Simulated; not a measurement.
# AlN (F-43m): W_Al, q = +1, part 2 of 2

How does the lattice of AlN (F-43m) respond to W_Al at charge +1, and which states lie at the filling edge? The model is a cell of 54 host atoms with 1 Al taken out and 1 W put in.

Plane-wave PAW DFT, r2SCAN; relaxation and single points of a defect supercell at fixed charge in a uniform background.

So far: Set-up; Geometry, r2SCAN.

## Step 3: Levels and charges at this geometry

Level of this step: plane-wave PAW DFT, r2SCAN; single point of a charged defect supercell on the structure relaxed with r2SCAN; PAW set soft_1.

Defect states can disperse in a cell of this size, so the energy is taken again at a 2×2×2 shifted mesh, on the relaxed structure. This run also reports how far each state near the gap is spread, and the spin density at the nuclei.

The sampling is now a 2×2×2 shifted mesh.

qp1_M2.point/input.yaml

```yaml
crystal:
  checkpoint: "../qp1_M2.relax.run"
  host: checkpoint
total_charge: 1
basis:
  ecutwfc: 500
  xc_grid: 2
hamiltonian:
  xc: r2scan
  pseudopotentials: { kind: paw, paw: { folder: soft_1 } }
kpoints:
  mp_grid: { grid: [2, 2, 2], shift: [0.5, 0.5, 0.5] }
magnetization:
  spin_polarized: true
  initial_magnetization: 2
  spin_locking: { lock_magnetization: hard }
scf:
  occupations: { method: fermi_dirac, width: 0.01 }
  max_iter: 100
output:
  forces: true
  eigenvalues: true
  charged_corrections:
    epsilon: 4.64
    static_epsilon: 8.51
    defect_position: [0.333333, 0.666667, 0.666667]
  eigenstates: { localisation: true }
  populations: true
  efg: {}
  band_densities: [{ bands: [v1, v1] }, { bands: [c1, c1] }]
  write_density: true
  write_potential: true
  volumetric_format: npy
checkpoint:
  read: "../qp1_M2.relax.run"
  write: "../qp1_M2.point.run"
  compress: false
  write_wavefunctions: false
  write_every: 100000
```

The run is started by

```sh
$ dft run input.yaml --threads 4 --pin off --max-ram 7536MiB --backend cpu --events-out ev --progress --plain --runs-dir out
```

Numbers of over 12 decimals in the logs are rounded to 6 here.

The log of the run:

```text
[...]
crystal.checkpoint: the structure is that of <dir>, a `relax` run, at its step 7: its result, under r2scan at a charge of 1 e; 54 atoms read, 1 with a starting moment; crystal.structure_sha256 for this input is
W: output.efg is read without spin–orbit coupling, which moves field gradients at and beside such atoms by some per cent and up to a factor of two; PAW files take it under magnetization.noncollinear and magnetization.spin_orbit
[...]
Crystal: 54 atoms, lattice volume = 563.102 Å³
Basis set: ecut = 500 eV, 14331 PW (Γ), exchange–correlation on 144×144×144 points (8 copies of the dense FFT grid, shifted against one another)
Bands: 168, of which v1, the nominal top of the filled ones, is band 113 counted from 1 (112 counted from 0)
Symmetry: 1 space group operations
[...]
k-points: 4 of 8 (time reversal used)
[...]
Stability of the state it starts from, as read at its close in the collinear treatment: not read, because the mixer in use, unlike msr1, does not test its closes by its own steps (another_mixer); its run was given moments
Starting moments: Σ|m| = 2 μB on 1 of 54 sites; this step starts from the density that it was given
[...]
SCF iter   9: F=-34929.810321 eV  HF=-34929.810321 eV  |F-HF|=4.77e-9  |Δ(HF+E_count)|=   1.44e-7  Δρ=2.69e-6 (↑2.47e-6 ↓2.69e-6)  dr2=8.29e-8  dr2_τ=1.08e-9  dr2_m=1.35e-9  M=2.000 μB ∫|m|=2.137 μB  ethr=4.42e-11  ⟨swp⟩=12.6  Hψ=8004  notcnv=0
SCF 1 converged in 9 iterations: F = -34929.810321 eV  dr2 = 8.29e-8
[...]
this state was not tested for a lower state beside it, because the mixer in use, unlike msr1, does not test its closes by its own steps (another_mixer; see scf.mixing.algorithm and scf.lower_state_search)
SCF converged after 9 iterations
Magnetization: 2.0000 μB (114.0000 up, 112.0000 down)
Absolute magnetization: 2.1412 μB (∫|ρ↑−ρ↓|, with the PAW one-centre terms)
[...]
Per-site moments (μB) at R_I (Å): [(4.346169356160034e-5, 0.778629), (3.2940346004064575e-6, 0.777713), (3.965132334871727e-5, 0.778746), [... 51 left out ...]
Free energy (F): -34929.810321 eV
[...]
Internal energy: -34929.810321 eV  (E = F + TS)
E sigma→0 (E₀):  -34929.810321 eV
Fermi energy:    10.377179 (↑ 10.377179, ↓ 9.019519) eV
[...]
--- Forces (eV/Å), atoms counted from 1 ---
  atom   1  Al     0.03679594     0.04958201     0.05175418
  atom   2  N     -0.04053550    -0.03969716    -0.04188510
  [... 10 atoms left out ...]
  atom  13  Al     0.03947254    -0.01110555     0.04509970
  [... 4 atoms left out ...]
  atom  18  N     -0.00885184    -0.05787871    -0.05866519
  [... 4 atoms left out ...]
  atom  23  Al     0.01434051     0.05045420     0.01745574
  [... 1 atom left out ...]
  atom  25  Al    -0.01408757     0.04171230     0.04656432
  [... 4 atoms left out ...]
  atom  30  N     -0.05716904    -0.00918696    -0.05730815
  atom  31  Al     0.01623973     0.01748831     0.05469603
  [... 2 atoms left out ...]
  atom  34  N     -0.05859055    -0.05781891    -0.00983157
  atom  35  W      0.02591409     0.03156373     0.03290130
  atom  36  N      0.02666639     0.02674812     0.02364762
  [... 16 atoms left out ...]
  atom  53  Al     0.04584405     0.01301409     0.01329080
  [... 1 atom left out ...]
  max |Σ_I F_I| component: 1.72e-2 eV/Å
--- PAW observables at the nuclei: V_zz in 10²¹ V/m², potentials from the cell's mean, atoms counted from 1 ---
  [... 24 lines on atoms farther from the defect left out ...]
  atom  13  Al V_zz =    +1.079549   η = 0.5702   by run symmetry: allowed
            electrostatic potential = -1231.439366 V   contact ρ = 10108.210066 e/Å³   contact ρ_s (e/Å³): all electrons +0.190025, valence +0.185995
  [... 8 lines on atoms farther from the defect left out ...]
  atom  18  N  V_zz =    +0.529952   η = 0.1690   by run symmetry: allowed
[...]
atom  23  Al V_zz =    +1.017454   η = 0.3750   by run symmetry: allowed
[...]
atom  25  Al V_zz =    +1.080048   η = 0.5685   by run symmetry: allowed
[...]
atom  30  N  V_zz =    +0.532038   η = 0.1688   by run symmetry: allowed
[...]
atom  31  Al V_zz =    +1.020264   η = 0.3697   by run symmetry: allowed
[...]
atom  34  N  V_zz =    +0.531206   η = 0.1675   by run symmetry: allowed
[...]
atom  35  W  V_zz =    +0.677220   η = 0.0224   by run symmetry: allowed
[...]
atom  36  N  V_zz =    +0.786443   η = 0.0026   by run symmetry: allowed
[...]
atom  53  Al V_zz =    +1.017506   η = 0.3789   by run symmetry: allowed
[...]
--- Charged-cell corrections in eV (Makov–Payne, q = +1.000 e, ε = 4.640 of the electrons, 8.510 with the ions) ---
[...]
E_corr1          = +0.542727  (monopole, q²α_M/2εL)
  F Makov-Payne    = n/a  (the rows are of the electrons' constant alone; dft place-levels tells what screens the charge)
[...]
--- Band table (eV; the first three rows and the last of 8) ---
[...]
[... further k-points left out ...]
--- Löwdin populations: 54 sites ---
  site symbol       q [e]    m [muB]
     0     Al      1.8776     0.0003
     1      N      6.0392     0.0001
  [... 10 atoms left out ...]
    12     Al      1.8953     0.0107
  [... 4 atoms left out ...]
    17      N      5.8902     0.0329
  [... 4 atoms left out ...]
    22     Al      1.8946     0.0114
  [... 1 atom left out ...]
    24     Al      1.8953     0.0107
  [... 4 atoms left out ...]
    29      N      5.8902     0.0329
    30     Al      1.8946     0.0114
  [... 2 atoms left out ...]
    33      N      5.8902     0.0329
    34      W     12.7712     1.6715
    35      N      5.8923     0.0354
  [... 16 atoms left out ...]
    52     Al      1.8945     0.0114
  [... 1 atom left out ...]
  spilling = 0.007527 (of n_electrons = 226.000000)
--- Band densities, each state counted as filled ---
  window                                       electrons  max residual (eV)  cut levels
  bands: [v1, v1]                    1.000000 + 1.000000             2.0e-4           1
  bands: [c1, c1]                    1.000000 + 1.000000             2.0e-4           2
```

The job ended after 1.8 min (4 threads of Arm Neoverse V1, shared host; peak memory 3 GiB).

Reading the cycles: dr2 is the Hartree energy of the density residual (eV), the measure of convergence; HF is the Harris–Foulkes estimate of the energy, which meets the free energy F at convergence.

Under r2SCAN at a 2×2×2 shifted mesh the largest force component on this structure is 0.07 eV/Å.

States next to the filling edge at the first k-point, on the run's own zero (eigenstates.tsv). The participation number counts the atoms that a state is spread over, of 54; bands count from 0.

| spin | band | energy (eV) | occupation | participation | largest share on | share |
| --- | --- | --- | --- | --- | --- | --- |
| down | 106 | 6.698 | 1.00 | 25.7 | N10 | 0.09 |
| down | 107 | 6.723 | 1.00 | 28.9 | N14 | 0.05 |
| down | 108 | 6.806 | 1.00 | 31.8 | N38 | 0.05 |
| down | 109 | 6.806 | 1.00 | 31.8 | N38 | 0.05 |
| down | 110 | 7.035 | 1.00 | 26.5 | N44 | 0.07 |
| down | 111 | 7.036 | 1.00 | 26.5 | N2 | 0.06 |
| down | 112 | 11.503 | 0.00 | 9.9 | W35 | 0.28 |
| down | 113 | 11.536 | 0.00 | 7.4 | W35 | 0.34 |
| down | 114 | 11.537 | 0.00 | 7.4 | W35 | 0.34 |
| down | 115 | 11.850 | 0.00 | 4.2 | W35 | 0.47 |
| down | 116 | 11.850 | 0.00 | 4.2 | W35 | 0.47 |
| up | 108 | 6.795 | 1.00 | 30.9 | N38 | 0.05 |
| up | 109 | 6.795 | 1.00 | 30.9 | N38 | 0.05 |
| up | 110 | 7.029 | 1.00 | 25.9 | N44 | 0.07 |
| up | 111 | 7.029 | 1.00 | 25.9 | N2 | 0.07 |
| up | 112 | 9.784 | 1.00 | 3.0 | W35 | 0.56 |
| up | 113 | 9.784 | 1.00 | 3.0 | W35 | 0.56 |
| up | 114 | 11.244 | 0.00 | 7.9 | W35 | 0.32 |
| up | 115 | 11.404 | 0.00 | 7.9 | W35 | 0.32 |
| up | 116 | 11.405 | 0.00 | 7.9 | W35 | 0.32 |
| up | 117 | 12.269 | 0.00 | 45.3 | W35 | 0.06 |
| up | 118 | 12.459 | 0.00 | 46.7 | Al37 | 0.04 |

Under r2SCAN at the first k-point of a 2×2×2 shifted mesh, the highest filled state is spin up, spread over 3 of 54 atoms, and the lowest empty one, 1.46 eV above it, is spin up, spread over 8 of 54 atoms.

Valence electrons by atom (Löwdin), nearest atoms first, with the excess over far atoms of the same element, which can also hold differences between inequivalent host sites (the log counts sites from 0):

| atom | distance from the centre (Å) | electrons | excess |
| --- | --- | --- | --- |
| W35 | 0.02 | 12.771 | - |
| N36 | 1.97 | 5.892 | -0.150 |
| N18 | 1.98 | 5.890 | -0.152 |
| N30 | 1.98 | 5.890 | -0.152 |
| N34 | 1.99 | 5.890 | -0.152 |
| Al31 | 3.12 | 1.895 | 0.018 |
| Al23 | 3.13 | 1.895 | 0.018 |
| Al53 | 3.13 | 1.895 | 0.018 |

The largest moments in the atoms' spheres: W35 0.79, N36 0.03, N18 0.03, N30 0.03, N34 0.03, Al53 0.00 μB.

Isotropic hyperfine couplings from the contact spin densities (Fermi contact term with core polarisation, no dipolar part), the largest:

| atom | isotope | distance from the centre (Å) | contact spin density (e/Å³) | A (MHz) |
| --- | --- | --- | --- | --- |
| W35 | 183W | 0.02 | -6.11 | -85.3 |
| Al53 | 27Al | 3.13 | 0.202 | 17.5 |
| Al23 | 27Al | 3.13 | 0.202 | 17.5 |
| Al31 | 27Al | 3.12 | 0.202 | 17.5 |
| Al17 | 27Al | 3.14 | 0.202 | 17.4 |
| Al29 | 27Al | 3.14 | 0.202 | 17.4 |
| Al33 | 27Al | 3.14 | 0.202 | 17.4 |
| Al47 | 27Al | 3.14 | 0.190 | 16.4 |
| Al5 | 27Al | 3.14 | 0.190 | 16.4 |
| Al51 | 27Al | 3.14 | 0.190 | 16.4 |

Spin density in the ac plane at fractional y = 0.667, through the centre, with atoms of Al and W within 0.45 Å of it.

Ten even steps from '_' (-0.01 e/Å³) to '@' (0.23 e/Å³), each cell a mean:
```
____________________________________________________
____________________________________________________
____________________________________________________
____________..______________________________________
__________..::--::__________________________________
__________::++##**==..______________________________
__________--##@@@@%%++..____________________________
__________::**@@@@%%%%==..__________________________
__________..==%%@@@@@@**::__________________________
____________..==##%%@@**--..________________________
______________..::==++--::..________________________
__________________......____________________________
____________________________________________________
____________________________________________________
____________________________________________________
____________________________________________________
____________________________________________________
____________________________________________________
____________________________________________________
____________________________________________________
____________________________________________________
____________________________________________________
____________________________________________________
____________________________________________________
```
Columns run along a (9.3 Å), rows up along c (9.3 Å). Atoms in or near the plane, at fractional coordinates: Al at (0.00, 0.01), Al at (0.00, 0.33), Al at (0.00, 0.67), Al at (0.33, 0.00), Al at (0.33, 0.33), W at (0.33, 0.67), Al at (0.67, 0.00), Al at (0.67, 0.33), Al at (0.67, 0.66).

Valence density in the ac plane at fractional y = 0.667, through the centre, with atoms of Al and W within 0.45 Å of it. It is the smooth field of the valence electrons, not physical close to the nuclei.

Values in e/Å³, 13 rows by 16 columns, each cell a mean:
```
0.1 0.2 0.2 0.1 0.1 0.1 0.1 0.2 0.1 0.1 0.1 0.1 0.2 0.1 0.1 0.1
0.4 0.5 0.2 0.1 0.1 0.3 0.5 0.4 0.1 0.1 0.2 0.5 0.4 0.2 0.1 0.2
0.5 1.1 0.7 0.4 0.6 0.5 0.8 1.0 0.5 0.2 0.2 0.7 1.2 0.6 0.2 0.2
0.2 0.6 0.7 0.9 3.6 3.9 1.5 0.8 0.6 0.3 0.1 0.3 0.8 0.8 0.4 0.1
0.1 0.2 0.2 0.4 2.7 5.3 3.9 0.6 0.2 0.2 0.1 0.1 0.2 0.2 0.2 0.1
0.3 0.3 0.2 0.1 0.3 1.4 1.7 0.5 0.1 0.1 0.2 0.3 0.3 0.1 0.1 0.2
0.5 1.0 0.6 0.2 0.1 0.3 0.8 0.7 0.3 0.1 0.2 0.7 1.0 0.5 0.2 0.2
0.3 0.9 1.0 0.5 0.2 0.2 0.7 1.0 0.6 0.2 0.2 0.5 1.1 0.9 0.3 0.1
0.1 0.3 0.4 0.3 0.1 0.1 0.2 0.4 0.4 0.2 0.1 0.1 0.3 0.4 0.3 0.1
0.2 0.2 0.1 0.1 0.1 0.2 0.2 0.2 0.1 0.1 0.2 0.2 0.2 0.1 0.1 0.1
0.5 0.7 0.4 0.1 0.1 0.3 0.7 0.5 0.2 0.1 0.2 0.6 0.7 0.3 0.1 0.2
0.4 1.1 1.0 0.4 0.2 0.3 0.9 1.2 0.6 0.2 0.2 0.6 1.2 0.8 0.3 0.1
0.1 0.4 0.6 0.4 0.1 0.1 0.3 0.6 0.5 0.2 0.1 0.2 0.5 0.6 0.3 0.1
```
Columns run along a (9.3 Å), rows up along c (9.3 Å). Atoms in or near the plane, at fractional coordinates: Al at (0.00, 0.01), Al at (0.00, 0.33), Al at (0.00, 0.67), Al at (0.33, 0.00), Al at (0.33, 0.33), W at (0.33, 0.67), Al at (0.67, 0.00), Al at (0.67, 0.33), Al at (0.67, 0.66).

Electrostatic potential energy in the ac plane at fractional y = 0.667, through the centre, with atoms of Al and W within 0.45 Å of it. With pseudopotentials it is smooth inside the atoms' cores, unlike the true potential.

Ten even steps from '0' (-19 eV) to '9' (17 eV), each cell a mean:
```
86367764685468744884478645
33357875443467874443478764
65567777655677887655678887
77677777776678878776778778
76457654576457766775477766
56546510035446643455356533
54666400002567535645666446
95477500000367637984677459
96367730000157754884477646
44357763000047775443477764
55567876532357777655677876
77678877766677777776778777
76457766776567766775467766
56536643456446643465356533
54666635545666535545666446
95477746984577637974677549
97357754795478754894477645
44357875454367875444467764
55567877654577887654577877
77678777776678878776777777
76457766676467766775477666
46436643356446633465356433
54666635754667536645666447
95477746994577638974677549
```
Columns run along a (9.3 Å; values clipped at the 3rd and 97th percentile), rows up along c (9.3 Å). Atoms in or near the plane, at fractional coordinates: Al at (0.00, 0.01), Al at (0.00, 0.33), Al at (0.00, 0.67), Al at (0.33, 0.00), Al at (0.33, 0.33), W at (0.33, 0.67), Al at (0.67, 0.00), Al at (0.67, 0.33), Al at (0.67, 0.66).

From the caveats of place-levels on the r2SCAN run of this state at a 2×2×2 shifted mesh, each cut to its opening words:

- charge +1 (2 μB): it parts from the run at its places by a charge that spreads by about 1.7 Å along one vector (1.3 Å or more is wide), by its potential at epsilon 4.64, taken [...]
- charge +1 (2 μB): flagged: stability check not made

## Step 4: What came out

```
charge                                                                 : +1
total moment                                                           : 2.00 μB, locked in the input
energy gained in the first finished relaxation of this state as set up : 2.49 eV, from the randomly displaced start
largest displacement from the ideal sites                              : 0.09 Å
neighbours of W35                                                      : N 1.98, N 1.98, N 1.98, N 1.99, Al 3.12, Al 3.12, Al 3.12, Al 3.14, Al 3.14, Al 3.14, Al 3.14, Al 3.14, Al 3.14, Al 3.14 Å
correction by place-levels, image charge and alignment (r2SCAN)        : 0.71 eV
move of W35 off its site                                               : 0.02 Å
highest filled state at the first k-point                              : spin up, spread over 3 of 54 atoms
lowest empty state at the first k-point                                : 1.46 eV above it, spin up, spread over 8 of 54 atoms
largest contact hyperfine coupling                                     : -85 MHz (183W, W35)
```

At charge +1 the cell relaxes by 2.49 eV from its start (a figure that depends in part on that start) in its first finished relaxation; after the last one (r2SCAN) atoms stand up to 0.09 Å from the ideal sites; at the first k-point the highest filled state is spread over 3 of 54 atoms and the lowest empty one lies 1.46 eV above it. place-levels (r2SCAN) holds charge +1 at 2 μB (lowest) and 0 μB (0.59 eV over the lowest), and puts (+2/+1) at 1.97 eV and (+1/0) at 3.14 eV above the valence top, with a gap of 3.92 eV. The energy fell by 2.494 eV from the randomly displaced start; against the sites as typed, N34 ends farthest off, by 0.09 Å, once the mean shift is taken out. Against a neutral run at the same places, place-levels reads the difference in charge as wide (1.69 Å where it is widest against the cell, wide from 1.31 Å); the carrier so read can be that of either run. Keep in mind: r2SCAN makes the gap too small and tends to spread out bound carriers; spin–orbit coupling, which can matter with heavy atoms, is left out.

[Logs are printed without paths, hosts, clocks, repeated set-up lines and the standing remarks that a program may print on its own settings, such as how far it seeks lower states.]

[Hosts, paths, dates, database ids (printed as entryN), source tags and the programs' standing remarks are cut or masked in the printed files.]

[A defect's name tells the site on which it was built; relaxed atoms can leave that site.]

[For some hosts the program warned that the k-mesh of the response run may be too coarse for force constants and the static dielectric constant; such warnings are not shown here.]
